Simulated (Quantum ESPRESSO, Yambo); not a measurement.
# Quasiparticle gap of BN (Fmm2) in Yambo, part 3 of 3

Wanted: ground state, empty states, screening and self-energy for BN (Fmm2).

Quantum ESPRESSO 7.5 and Yambo 5.3.0; LDA and many-body steps on it, plane waves. Known limits of the many-body steps: not at the basis limit; coarse k mesh.

So far. Step 3 (Bands along the symmetry lines): The gap is 3.609 eV, −0.124 eV from the run before at this level. Step 4 (Empty states on the mesh, 6×6×6 mesh, 227 bands): On this mesh the gap is 3.680 eV.

## (6) Screening and self-energy, 6×6×6 mesh, 227 bands, screening to 353.7 eV

G0W0 replaces the xc potential by the self-energy, built once from these orbitals. Only a window of levels is corrected, while the sums run over the empty bands that the input names.

This step: G0W0 on LDA, plane waves, norm-conserving pseudopotentials.

Contents of gw3.in:

```
HF_and_locXC
gw0
dyson
ppa
em1d
rim_cut
RandQpts= 1000000
RandGvec= 1 RL
EXXRLvcs= 72 Ry
VXCRLvcs= 288 Ry
Chimod= "HARTREE"
% BndsRnXp
 1 | 227 |
%
NGsBlkXp= 26 Ry
% LongDrXp
 1 | 1 | 1 |
%
% GbndRnge
 1 | 227 |
%
DysSolver= "n"
ExtendOut
PPAPntXp= 27.21138 eV
% QPkrange
 45 | 45 | 3 | 6 |
 13 | 13 | 3 | 6 |
 10 | 10 | 3 | 6 |
 1 | 1 | 3 | 6 |
%
```

The run is started by

```sh
$ OMP_NUM_THREADS=1 mpirun -n 4 yambo -F gw3.in -J gw3 -C gw3 > gw3.log
```

Log:

```text
 Yambo, version 5.3.0

 [02] CORE Variables Setup
 =========================

  [... cell, symmetries and grids as in the set-up ...]

  [02.05] Energies & Occupations
  ==============================

  [X] === General ===
  [X] Electronic Temperature                        :  0.000000  0.000000 [eV K]
  [X] Bosonic    Temperature                        :  0.000000  0.000000 [eV K]
  [X] Finite Temperature mode                       : no
  [X] El. density                                   :  0.42210E+24 [cm-3]
  [X] Fermi Level                                   :  4.034550 [eV]

  [X] === Gaps and Widths ===
  [X] Conduction Band Min                           :  3.680383 [eV]
  [X] Valence Band Max                              :  0.000000 [eV]
  [X] Filled Bands                                  :   4
  [X] Empty Bands                                   :    5  227
  [X] Direct Gap                                    :  4.442459 [eV]
  [X] Direct Gap localized at k                     :  10
  [X] Indirect Gap                                  :  3.680383 [eV]
  [X] Indirect Gap between kpts                     :   45   13
  [X] Last valence band width                       :  4.042802 [eV]
  [X] 1st conduction band width                     :  5.561481 [eV]

 [03] Transferred momenta grid and indexing
 ==========================================

 IBZ Q-points                                      :   46
 BZ  Q-points                                      :  216

 K/Q-points units:
 rlu = crystal or reduced units; cc = cartesian coordinates; iku = interal k-units

 Q [ 1]         [rlu]:  0.000000  0.000000  0.000000
 Q [ 2]         [rlu]: -0.82778E-16 -0.27266E-16  0.16667
 Q [ 3]         [rlu]: -0.12939E-15 -0.46124E-16  0.33333
 Q [ 4]         [rlu]:  0.66247E-16  0.10736E-16 -0.50000
 Q [ 5]         [rlu]: -0.51873E-16  0.16667      0.16667
 Q [ 6]         [rlu]: -0.11600E-15  0.16667      0.33333
 Q [ 7]         [rlu]:  0.75432E-16  0.16667     -0.50000
 Q [ 8]         [rlu]:  0.11082E-15  0.16667     -0.33333
 Q [ 9]         [rlu]:  0.73880E-16  0.16667     -0.16667
 Q [10]         [rlu]: -0.11772E-15  0.33333      0.33333
     [... 34 further rows ...]
 Q [45]         [rlu]:  0.500000  0.333333 -0.166667
 Q [46]         [rlu]: -0.50000     -0.50000     -0.21554E-16

 [04] Coloumb potential Random Integration (RIM)
 ===============================================

  [04.01] RIM initialization
  ==========================

  * Diagonal components only detected *

  8 x (sBL volume)        :  0.071831 [a.u.]
  sBZ random points       :  1000000
  Points outside the sBZ  :   7991667
  RL volume               :  1.939426 [a.u.]
  Integrated volume       :  1.941448 [a.u.]

  [04.02] RIM integrals
  =====================

  Gamma point sphere radius             :  0.075403 [a.u.]
  Points outside the sphere             :   799626
  [Int_sBZ(q=0) 1/q^2]*(Vol_sBZ)^(-1/3) =:  7.572149
                                 should be <:  7.795600

  Summary of Coulomb integrals for non-metallic bands |Q|[au] RIM/Bare

  Q [1] 0.100000E-4 0.971336 * Q [14] 0.158542 0.868248
  Q [19] 0.255831 1.116805 * Q [2] 0.267679 1.099636
  Q [9] 0.300973 1.053053 * Q [32] 0.317083 0.967442
  Q [15] 0.349174 1.022031 * Q [31] 0.407420 1.006907
  Q [5] 0.442744 1.040188 * Q [23] 0.450056 1.035930
  Q [20] 0.470274 1.029907 * Q [33] 0.471661 1.000445
  Q [43] 0.475625 0.986110 * Q [8] 0.502814 1.020676
  Q [18] 0.511343 1.029616 * Q [38] 0.511662 1.028618
  Q [3] 0.535357 1.023887 * Q [26] 0.535662 1.022984
  Q [42] 0.540063 0.998024 * Q [35] 0.544577 1.014052
[...]
Q [36] 0.783907 1.008714 * Q [11] 0.784322 1.008315
  Q [4] 0.803036 1.010946 * Q [27] 0.827067 1.006617
  Q [28] 0.830414 1.009136 * Q [10] 0.885489 1.010488
  Q [45] 0.886040 1.010185 * Q [24] 0.899570 1.009800
  Q [39] 0.900113 1.009487 * Q [13] 0.902920 1.006272

 [05] Dipoles
 ============

  [05.01] Setup: observables and procedures
  =========================================

 [06] Dynamic Dielectric Matrix (PPA)
 ====================================

 [WR./gw3//ndb.pp]---------------------------------------------------------------
  Brillouin Zone Q/K grids (IBZ/BZ)                :   46  216   46  216
  RL vectors                                       :  1979 [WF]
  Coulomb cutoff potential                         : none
  Electronic Temperature                           :  0.000000 [K]
  Bosonic    Temperature                           :  0.000000 [K]
  PPA    diel. fun.  energies                      : Slater exchange(X)+Perdew & Wang(C)
  wavefunctions                                    : Slater exchange(X)+Perdew & Wang(C)
  Global Gauge                                     : length
  X matrix size                                    :  295
  X band range                                     :    1  227
  X e/h energy range                               : -1.000000 -1.000000 [eV]
  X Time ordering                                  : R
  X Hxc Kernel                                     : HARTREE
  X Drude frequency                                :  0.000000  0.000000
  X poles                                          :  100.0000 [o/o]
  RL vectors in the sum                            :  1979
  [r,Vnl] included                                 : yes
  Field direction                                  :  0.577350E-5  0.577350E-5  0.577350E-5
  BZ energy Double Grid                            : no
  BZ energy DbGd points                            : 0
  BZ Q point size factor                           : -1.000000
  X Optical Averaged directions                    : none

 [07] Local Exchange-Correlation + Non-Local Fock
 ================================================

 [VXC] Plane waves :  10505
 [EXS] Plane waves :  1309

 QP @ state[ 1 ] K range:  1  1
 QP @ state[ 1 ] b range:   3   6
 QP @ state[ 2 ] K range:  10  10
 QP @ state[ 2 ] b range:   3   6
 QP @ state[ 3 ] K range:  13  13
 QP @ state[ 3 ] b range:   3   6
 QP @ state[ 4 ] K range:   45   45
 QP @ state[ 4 ] b range:   3   6

 [xc] Functional : Slater exchange(X)+Perdew & Wang(C)
 [xc] LIBXC used to calculate xc functional
  PP Number of Atomic Species                      :  2
  NLCC RL compoments                               :  10505
  PP Number of Atomic Species                      :  2
  NLCC RL compoments                               :  10505

 [xc] E_xc :  -3.636132 [Ha]
      E_xc :  -7.272263 [Ry]

  Local XC kind (lXC) : Slater exchange(X)+Perdew & Wang(C)
  Non-Local XC kind (nlXC) : Hartree-Fock

  Corrections @ K [1] :  [eV]
 <3|nlXC|3> = -22.62063  0.75123E-17 <3|lXC|3> = -18.18891  0.000000
 <4|nlXC|4> = -22.65896  0.22292E-16 <4|lXC|4> = -18.20675  0.18882E-15
 <5|nlXC|5> = -4.060882 -0.25491E-17 <5|lXC|5> = -8.586310  0.000000
 <6|nlXC|6> = -7.387177 -0.41905E-18 <6|lXC|6> = -14.33156 -0.18882E-15

  Corrections @ K [10] :  [eV]
 <3|nlXC|3> = -22.63124  0.68589E-17 <3|lXC|3> = -15.99922 -0.47204E-16
 <4|nlXC|4> = -19.47780 -0.15530E-16 <4|lXC|4> = -16.22678 -0.56645E-15
 <5|nlXC|5> = -5.691173 -0.24214E-17 <5|lXC|5> = -10.98926  0.94408E-16
 <6|nlXC|6> = -3.089108  0.93984E-18 <6|lXC|6> = -8.593375 -0.11801E-15

  Corrections @ K [13] :  [eV]
 <3|nlXC|3> = -22.59016 -0.12570E-17 <3|lXC|3> = -17.23468  0.000000
 <4|nlXC|4> = -18.60020  0.10699E-16 <4|lXC|4> = -14.92000 -0.18882E-15
 <5|nlXC|5> = -5.838720 -0.30056E-17 <5|lXC|5> = -10.67878  0.14161E-15
 <6|nlXC|6> = -6.900155  0.61818E-18 <6|lXC|6> = -13.19671 -0.94408E-16

  Corrections @ K [45] :  [eV]
 <3|nlXC|3> = -22.55979 -0.11271E-16 <3|lXC|3> = -15.91589  0.000000
 <4|nlXC|4> = -19.69606 -0.18576E-16 <4|lXC|4> = -16.53119 -0.18882E-15
 <5|nlXC|5> = -5.813975 -0.50474E-17 <5|lXC|5> = -11.38521  0.000000
 <6|nlXC|6> = -4.814170  0.11514E-18 <6|lXC|6> = -11.26791 -0.47204E-16

 [08] Dyson equation: Newton solver
 ==================================

  [08.01] G0W0 (W PPA)
  ====================

  [  GW  ] Bands range     :    1  227
  [GW/PPA] G damping       :  0.100000 [eV]

  QP @ state[ 1 ] K range:  1  1
  QP @ state[ 1 ] b range:   3   6
  QP @ state[ 2 ] K range:  10  10
  QP @ state[ 2 ] b range:   3   6
  QP @ state[ 3 ] K range:  13  13
  QP @ state[ 3 ] b range:   3   6
  QP @ state[ 4 ] K range:   45   45
  QP @ state[ 4 ] b range:   3   6

   Sc/G bands                                       :    1  227
   Sc/G damping                                     :  0.100000 ev
   Sc bands terminator                              : no
   Sx RL components                                 :  1309

   QP @ state[ 1 ] K range                          :  1  1
   QP @ state[ 1 ] b range                          :   3   6
   QP @ state[ 2 ] K range                          :  10  10
   QP @ state[ 2 ] b range                          :   3   6
   QP @ state[ 3 ] K range                          :  13  13
   QP @ state[ 3 ] b range                          :   3   6
   QP @ state[ 4 ] K range                          :   45   45
   QP @ state[ 4 ] b range                          :   3   6
   GF energies kind                                 : Slater exchange(X)+Perdew & Wang(C)
   GF WF`s kind                                     : Slater exchange(X)+Perdew & Wang(C)
   Xs energies kind                                 : Slater exchange(X)+Perdew & Wang(C)
   Xs WF`s kind                                     : Slater exchange(X)+Perdew & Wang(C)

 [11] Game Over & Game summary
```

Numbers from this step:

- G0W0 gap on the mesh: 5.482 eV
- starting gap on the mesh: 3.680 eV
- k of the valence top: -0.5, 0.3333, -0.1667
- k of the conduction bottom: 0, -0.5, -0.5
- least direct G0W0 gap on the computed points: 6.334 eV
- Z at the valence top: 0.8077
- Z at the conduction bottom: 0.8429

The gap on the mesh goes from 3.68 eV to 5.48 eV, a correction of +1.80 eV. The start differs from the 3.73 eV found before because the two sample other k points.

Limits: finite bands, cutoff and mesh; coarse k mesh. v1 is the top filled band, c1 the lowest empty one. Levels before and after the correction, in eV, zero at the valence-band top of each column:

```
           conduction bottom  valence top
Kohn-Sham               3.68         0.00
     G0W0               5.48         0.00
```

```csv
,level,energy (eV)
Kohn-Sham,(0 -0.5 -0.5) v2,-4.289
Kohn-Sham,(0 -0.5 -0.5) v1,-1.490
Kohn-Sham,(0 -0.5 -0.5) c1,3.680
Kohn-Sham,(0 -0.5 -0.5) c2,9.967
Kohn-Sham,(-0.5 0.333 -0.167) v2,-7.203
Kohn-Sham,(-0.5 0.333 -0.167) v1,0.000
Kohn-Sham,(-0.5 0.333 -0.167) c1,4.796
Kohn-Sham,(-0.5 0.333 -0.167) c2,12.491
G0W0,(0 -0.5 -0.5) v2,-4.913
G0W0,(0 -0.5 -0.5) v1,-1.693
G0W0,(0 -0.5 -0.5) c1,5.482
G0W0,(0 -0.5 -0.5) c2,12.026
G0W0,(-0.5 0.333 -0.167) v2,-8.272
G0W0,(-0.5 0.333 -0.167) v1,0.000
G0W0,(-0.5 0.333 -0.167) c1,6.708
G0W0,(-0.5 0.333 -0.167) c2,14.611
```

## (7) Where the time went

Times are wall times on the hardware named with each run, good to a factor of about two.

```
                          step    time  memory (GiB)
                  ground state   9.4 s          0.21
bands along the symmetry lines   2.4 s          0.17
      empty states on the mesh    46 s           0.3
```

## (8) What came out

```
LDA gap                              : 3.61 eV, indirect
G0W0 gap on the mesh                 : 5.48 eV
G0W0 gap over the zone (rigid shift) : 5.41 eV
GW settings                          : 6×6×6 mesh, 227 bands, screening to 353.7 eV, Godby-Needs plasmon pole
known limits                         : not at the basis limit; coarse k mesh
```

**Reading.** G0W0 moves the gap on the mesh from 3.68 eV to 5.48 eV (+1.80 eV), with Z of 0.81 and 0.84 at the edges. The mesh misses the band edges by 0.07 eV in all; a rigid shift gives 5.41 eV for the zone. The dearest step here is «screening and self-energy». Bands and cutoff are finite, so the gap is not at the basis limit. The miss can reach some tenths of an eV and take either sign; the mesh is an error of its own. A denser mesh or path gives a starting gap of 3.61 eV: the GW mesh misses a band edge, so its gaps are not the fundamental one. The 6×6×6 mesh is coarse for this cell, which bears on the long-range parts of exchange and screening.

[Paths, hosts, dates, memory and timing lines, banners, echoed tables and standing remarks are left out of the program output.]

[Logs are printed without paths, hosts, clocks, repeated set-up lines and the standing remarks that a program may print on its own settings, such as how far it seeks lower states.]

[Runs of the session that timed out or met a known fault of the program may be left out.]

[Hosts, paths, dates, database ids (printed as entryN), source tags and the programs' standing remarks are cut or masked in the printed files.]
